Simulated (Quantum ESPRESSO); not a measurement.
## Tc: vibrational entropy S against temperature, fitted and tested on a withheld row

This is not the structure that Tc takes at ambient pressure and room temperature (hexagonal, No. 194); it is a model or a phase of other conditions.

System: Tc, 1 Tc in the cell, space group Fm-3m. Cell as run: a = 2.696, b = 2.696, c = 2.696 Å, angles 60.0, 60.0, 60.0°, 1 atoms. From the study “Tc (Fm-3m): phonons by linear response”.

Method: DFT LDA, scalar-relativistic, plane waves, PseudoDojo norm-conserving pseudopotentials (Quantum ESPRESSO 7.5). Settings shared by all rows: cutoff 97 Ry, 16×16×16 k-mesh, Marzari-Vanderbilt occupations, smearing width 0.02 Ry, 4×4×4 q-mesh, acoustic sum rule “simple”, DOS mesh 20×20×20. These are harmonic frequencies at zero temperature: anharmonic shifts and linewidths and thermal expansion are left out.

Harmonic thermodynamic functions per atom, summed over the density of states scaled to three modes an atom; melting is ignored.

The table, with one value held back:

```
temperature (K)  vibrational entropy S (J/mol-atom/K)
              0                                  0.00
             50                                  2.38
            100                                 10.86
            200                                 24.93
            300                                 34.37
            400                                 41.31
            500                                     ?
            600                                 51.25
            700                                 55.06
            800                                 58.36
            900                                 61.29
           1000                                 63.90
```

Q: What vibrational entropy S should the row at temperature = 500 K hold? Fit a suitable law to the other rows.

**Law.** At high temperature the harmonic entropy is S = 3R [ln(T/θ₀) + 1] + b/T², with kθ₀ the geometric mean of ħω, so S − 3R ln T is a straight line in 1/T² (3R = 24.943 J/(mol K), T in K). Only rows from 300 K up are used. In symbols, S − 3R ln T = c0 + c1 (10⁴/T²), with vibrational entropy S in J/mol-atom/K.

**Fit.** Least squares on 7 rows: the means are 0.0371096 for 10⁴/T² and -108.266 for S − 3R ln T; the sums about the means are Sxx = 0.00829651 and Sxy = 0.0410206. So c1 = Sxy/Sxx = 4.9443 and c0 = -108.266 − c1 × 0.0371096 = -108.449.

```
temperature (K)    10⁴/T²  S − 3R ln T  computed     fit  computed − fit
            300   0.11111    -107.9017     34.37  34.372          -0.002
            400    0.0625    -108.1375     41.31  41.308           0.002
            600  0.027778    -108.3112     51.25  51.250           0.000
            700  0.020408    -108.3462     55.06  55.058           0.002
            800  0.015625    -108.3769     58.36  58.365          -0.005
            900  0.012346    -108.3849     61.29  61.287           0.003
           1000      0.01    -108.4029     63.90  63.903          -0.003
```

The intercept is 3R (1 − ln θ₀), so θ₀ = exp(1 − c0/3R) = 210 K, or 146 cm⁻¹.

**Prediction.** At temperature = 500 K, 10⁴/T² = 0.04, the fit gives S − 3R ln T = -108.2512, so the law predicts 46.762 J/mol-atom/K. The computed value is 46.76 J/mol-atom/K, within one unit of its last digit of the prediction. The row lies between fitted rows, so this is an interpolation.

Wall times in the study that this comes from, which may hold more runs than are used here (LDA, Tc, 1 atom, k-mesh 16×16×16, cutoff 97 Ry), on shared hosts:

| program | run | q-mesh | hardware | wall time |
| --- | --- | --- | --- | --- |
| Quantum ESPRESSO's pw.x | SCF | – | 4 MPI ranks of Arm Neoverse V1 | 7 s |
| Quantum ESPRESSO's ph.x | phonons by linear response | 4×4×4 | 4 MPI ranks of Arm Neoverse V1 | 47 min |
| Quantum ESPRESSO's matdyn.x | phonon density of states | 4×4×4 | 1 thread of Arm Neoverse V1 | 4.1 s |

Each time is that of one step. Some steps read the files of earlier runs, which need not all be listed here.

[Host names and launcher messages were left out of these logs when they were recorded.]

[Logs are printed without paths, hosts, clocks, repeated set-up lines and the standing remarks that a program may print on its own settings, such as how far it seeks lower states.]

[Hosts, paths, dates, database ids (printed as entryN), source tags and the programs' standing remarks are cut or masked in the printed files.]
